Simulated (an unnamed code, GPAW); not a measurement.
# Polarisability and absorbance of two-dimensional VSeS (model structure)

Aim: how much light one layer of VSeS (model structure) absorbs, and at which energies. The structure is a model built here, which may or may not match a known phase. The cell is first relaxed with the unnamed code.

Calculated with GPAW 26.7.0; DFT, revPBE, plane-wave PAW (GPAW data sets), scalar-relativistic, RPA, optical limit.

This is a report of a sequence of runs, with most program output left out.

## Step 1: Set-up

The cell holds 3 atoms: 1 Se, 1 V and 1 S. Cell: a = 3.300 Å, b = 3.300 Å, c = 29.972 Å, α = 90.0°, β = 90.0°, γ = 120.0°. All Ta replaced by V in a single layer of TaSeS. Vacuum lies along c. The height across the vacuum is the one that the program set for its solve, not the one typed.

## Step 2: Relaxation

Spectra hang on bond lengths, so the cell is first brought to its minimum.

This step: DFT, revPBE, plane-wave PAW, default files, scalar-relativistic, relaxation (unnamed code).

The input, input.yaml:

```yaml
crystal:
  lattice:
    - [3.3003406427, 0.0, 0.0]
    - [-1.6501703213, 2.8581788377, 0.0]
    - [0.0, 0.0, 19.21013172]
  atoms:
    - { symbol: Se, position: [0.6666666667, 0.3333333333, 0.58031673] }
    - { symbol: V, position: [0.0, 0.0, 0.49490946], spin: 2.0 }
    - { symbol: S, position: [0.3333333333, 0.6666666667, 0.41968327] }
  periodic: [true, true, false]
magnetization:
  spin_polarized: true
kpoints:
  mp_grid: { grid: [8, 8, 1] }
scf:
  occupations: { method: fermi_dirac, width: 0.05 }
hamiltonian:
  xc: revpbe
output:
  forces: true
  stress: true
relax:
  f_tol: 0.02
  max_steps: 50
  cell: {}
```

The run is started by

```
> dft run input.yaml --threads 1 --pin off --max-ram 4096MiB --backend cpu --events-out ev --progress --plain --runs-dir out
```

Elapsed: 86 s, on 1 thread of Arm Neoverse V1, shared host; peak memory 0.54 GiB.

With the open boundary the program solves in a cell lengthened to 30.0 Å along the normal; volumes below are of that cell.

Step by step:

```tsv
step	energy less that of the first step (eV)	largest force component (eV/Å)	volume (Å³)
1	0.0000	0.5175	282.72
2	-0.0120	0.1993	284.97
3	-0.0135	0.0622	284.10
4	-0.0136	0.0053	284.03
5*	-0.0137	0.0052	284.03
```

Relaxation steps marked * repeat the geometry before them on a plane-wave basis chosen anew for their cell, so energy and pressure can jump there.

The run keeps the 6 symmetry operations that it works with, so distortions that break them were not tested.

```tsv
cell as run	before	after	change
a (Å)	3.300	3.308	+0.2 %
b (Å)	3.300	3.308	+0.2 %
```

The atoms that moved most (Å, along periodic axes as changes of fractional coordinates times the final cell, across vacuum about the mean position):

```tsv
atom	dx	dy	dz	length
S3	0.000	0.000	0.037	0.037
V2	0.000	0.000	-0.019	0.019
Se1	0.000	0.000	-0.018	0.018
```

The relaxed structure:

```xyz
3
Lattice="3.3080 0.0000 0.0000 -1.6540 2.8648 0.0000 0.0000 0.0000 29.9716" Properties=species:S:1:pos:R:3
Se    1.6540    0.9549   11.1298
V     0.0000    0.0000    9.4885
S     0.0000    1.9099    8.0991
```

The relaxation ends with a largest force component of 0.0052 eV/Å.

## Step 3: Ground state

The self-consistent density comes first; it also tells whether there is a gap, which decides the occupations and the need for a Drude term.

This step: DFT, revPBE, plane-wave PAW (GPAW data sets), scalar-relativistic, ground state (GPAW 26.7.0).

The cell differs from the one that the last finished run ended in (c 29.972 → 19.210 Å).

The input, gs.py:

```python
from ase import Atoms
from ase.dft.bandgap import bandgap
from gpaw import GPAW, PW, FermiDirac

atoms = Atoms(['Se', 'V', 'S'],
              cell=[[3.307964083921, -0.000000000029, 0.000000000000],
                    [-1.653982041935, 2.864780931496, 0.000000000000],
                    [0.000000000000, 0.000000000000, 19.210131720000]],
              scaled_positions=[[0.666666666667, 0.333333333333, 0.578883150000],
                                [1.000000000000, 0.000000000000, 0.493447228200],
                                [0.333333333333, 0.666666666667, 0.421116850000]],
              pbc=[True, True, False])
atoms.set_initial_magnetic_moments([0.0, 2.0, 0.0])
atoms.calc = GPAW(mode=PW(450), xc='revPBE', kpts={'size': (8, 8, 1), 'gamma': True},
                  occupations=FermiDirac(0.05), maxiter=150, txt='gs.txt')
print('energy (eV)', atoms.get_potential_energy())
print('Fermi level (eV)', atoms.calc.get_fermi_level())
print('valence electrons', atoms.calc.get_number_of_electrons())
print('gap (eV)', bandgap(atoms.calc, output=None)[0])
print('direct gap (eV)', bandgap(atoms.calc, direct=True, output=None)[0])
print('moments', atoms.get_magnetic_moments().round(3).tolist())
atoms.calc.write('gs.gpw')
```

The run is started by

```
> OMP_NUM_THREADS=1 python gs.py
```

Read-outs, printed or worked out from the files:

- energy: -17.49 eV
- Fermi energy: -1.394 eV
- electrons: 25
- site moments: -0.057, 0.767, -0.026 μB

There are states at the Fermi level within the smearing, so the occupations stay smeared and the carriers get a Drude term.

## Step 4: Bands for the response

The response needs many more empty bands than the density does.

This step: DFT, revPBE, plane-wave PAW (GPAW data sets), scalar-relativistic, bands at fixed density (GPAW 26.7.0).

The input, nscf.py:

```python
from ase.dft.bandgap import bandgap
from gpaw import GPAW, FermiDirac

calc = GPAW('gs.gpw').fixed_density(kpts={'size': (28, 28, 1), 'gamma': True}, nbands=53, convergence={'bands': 47},
                                    occupations=FermiDirac(0.05), txt='nscf.txt')
print('gap (eV)', bandgap(calc, output=None)[0])
print('direct gap (eV)', bandgap(calc, direct=True, output=None)[0])
print('top band over the Fermi level (eV)', min(calc.get_eigenvalues(kpt=k)[46] for k in range(len(calc.get_ibz_k_points()))) - calc.get_fermi_level())
calc.write('full.gpw', mode='all')
```

The run is started by

```
> OMP_NUM_THREADS=1 python nscf.py
```

## Step 5: Dielectric function, RPA

Transitions between filled and empty bands, summed over the zone, give the optical response, so mesh, band count and broadening shape it.

The induced potential is part of this response.

This step: DFT, revPBE, plane-wave PAW (GPAW data sets), scalar-relativistic, RPA, optical limit (GPAW 26.7.0).

The input, df.py:

```python
from gpaw.response.df import DielectricFunction

df = DielectricFunction('full.gpw', frequencies={'type': 'nonlinear', 'domega0': 0.03, 'omega2': 8},
                        ecut=30,
                        eta=0.05,
                        nbands=47,
                        truncation='2D',
                        rate=0.1,
                        txt='df.txt')
for direction in ['x', 'z']:
    df.get_polarizability(xc='RPA', direction=direction, filename=f'df_{direction}.csv')
```

The run is started by

```
> OMP_NUM_THREADS=1 python df.py
```

The absorbance of the free sheet, E ∥ x has structure finer than the step of the table below, so its rows give means over 0.5 eV, whole bins alone (the curve runs from 0.305 to 17.5 eV). Peaks (eV: height): 1.18: 11.7, 2.78: 7.59, 3.85: 13.6, 4.89: 11.4, 9.55: 11.1, 10.45: 12.6, 12.92: 7.68.

Sum at mesh points, not converged in k. The absorbance of the free sheet, E ∥ x by photon energy; means over each step:

photon energy (eV), absorbance of the free sheet, E ∥ x (%) and a bar from the least value:
```
      1.0        9.6 #####################
      1.5        6.5 ##########
      2.0        5.4 ######
      2.5        6.6 ##########
      3.0        7.2 ############
      3.5        9.3 ####################
      4.0       12.0 ##############################
      4.5       10.6 #########################
      5.0       10.2 ########################
      5.5        7.2 ############
      6.0        4.8 ###
      6.5        4.4 ##
      7.0        3.9 
      7.5        5.3 #####
      8.0        6.0 ########
      8.5        7.7 ##############
      9.0        9.4 #####################
      9.5       10.6 #########################
     10.0       10.1 #######################
     10.5       11.7 #############################
     11.0        9.6 #####################
     11.5        7.6 ##############
     12.0        6.7 ###########
     12.5        6.3 #########
     13.0        7.4 #############
     13.5        6.7 ##########
     14.0        6.3 #########
     14.5        5.8 #######
     15.0        5.1 #####
     15.5        5.2 #####
     16.0        4.7 ###
     16.5        4.9 ####
     17.0        4.9 ####
```

The Im polarisability per area has structure finer than the step of the table below, so its rows give means over 0.5 eV, whole bins alone (the curve runs from 0.305 to 17.5 eV). Peaks (eV: height): E ∥ x 1.04: 18.0, 3.85: 6.43; E ∥ z 7.44: 0.107, 12.34: 0.214, 17.07: 0.354.

Sum at mesh points, not converged in k. Im polarisability per area against photon energy; means over each step:

```tsv
photon energy (eV)	E ∥ x (Å)	E ∥ z (Å)
1.0	16.8	0.00484
1.5	7.51	0.00295
2.0	4.51	0.00296
2.5	4.45	0.00524
3.0	4.08	0.00900
3.5	4.61	0.00672
4.0	5.39	0.00706
4.5	4.18	0.00739
5.0	3.60	0.0119
5.5	2.24	0.0164
6.0	1.31	0.0214
6.5	1.13	0.0748
7.0	0.898	0.0640
7.5	1.17	0.0938
8.0	1.25	0.0996
8.5	1.54	0.0891
9.0	1.82	0.0719
9.5	1.96	0.0597
10.0	1.76	0.0838
10.5	1.98	0.123
11.0	1.52	0.115
11.5	1.12	0.124
12.0	0.949	0.160
12.5	0.851	0.192
13.0	0.974	0.188
13.5	0.831	0.174
14.0	0.752	0.152
14.5	0.671	0.149
15.0	0.569	0.180
15.5	0.556	0.217
16.0	0.482	0.253
16.5	0.488	0.280
17.0	0.480	0.335
```

## Step 6: What came out

At this level (revPBE, RPA) the VSeS sheet is metallic or nearly so and absorbs 5.5 % of green light at normal incidence. The carriers' damping of 0.1 eV is typed, not computed; it shapes the response at the lowest energies. The magnetic state comes from one start and need not be the lowest. The curves end at 17 eV, about where the summed bands run out. GPAW gives the polarisability directly, with the Coulomb interaction cut off across the sheet. In this version of GPAW the matrix elements of the optical limit are incomplete, which can lower ε − 1 by up to a tenth where first-row anions or d states rule, and shift it by more in d metals. GPAW's carrier term has the form −ωp²/(ω + i·rate)², which damps like twice the rate and fails at low energy, so the curves leave the lowest energies out. The sum runs over mesh points 0.08 Å⁻¹ apart with no interpolation, so peaks are partly noise of the mesh, and the Drude plasma energy, a sum over the Fermi surface, isn't converged.

[Machine, clock and banner lines and Python warnings are left out of the logs.]

[Logs are printed without paths, hosts, clocks, repeated set-up lines and the standing remarks that a program may print on its own settings, such as how far it seeks lower states.]

[Hosts, paths, dates, database ids (printed as entryN), source tags and the programs' standing remarks are cut or masked in the printed files.]
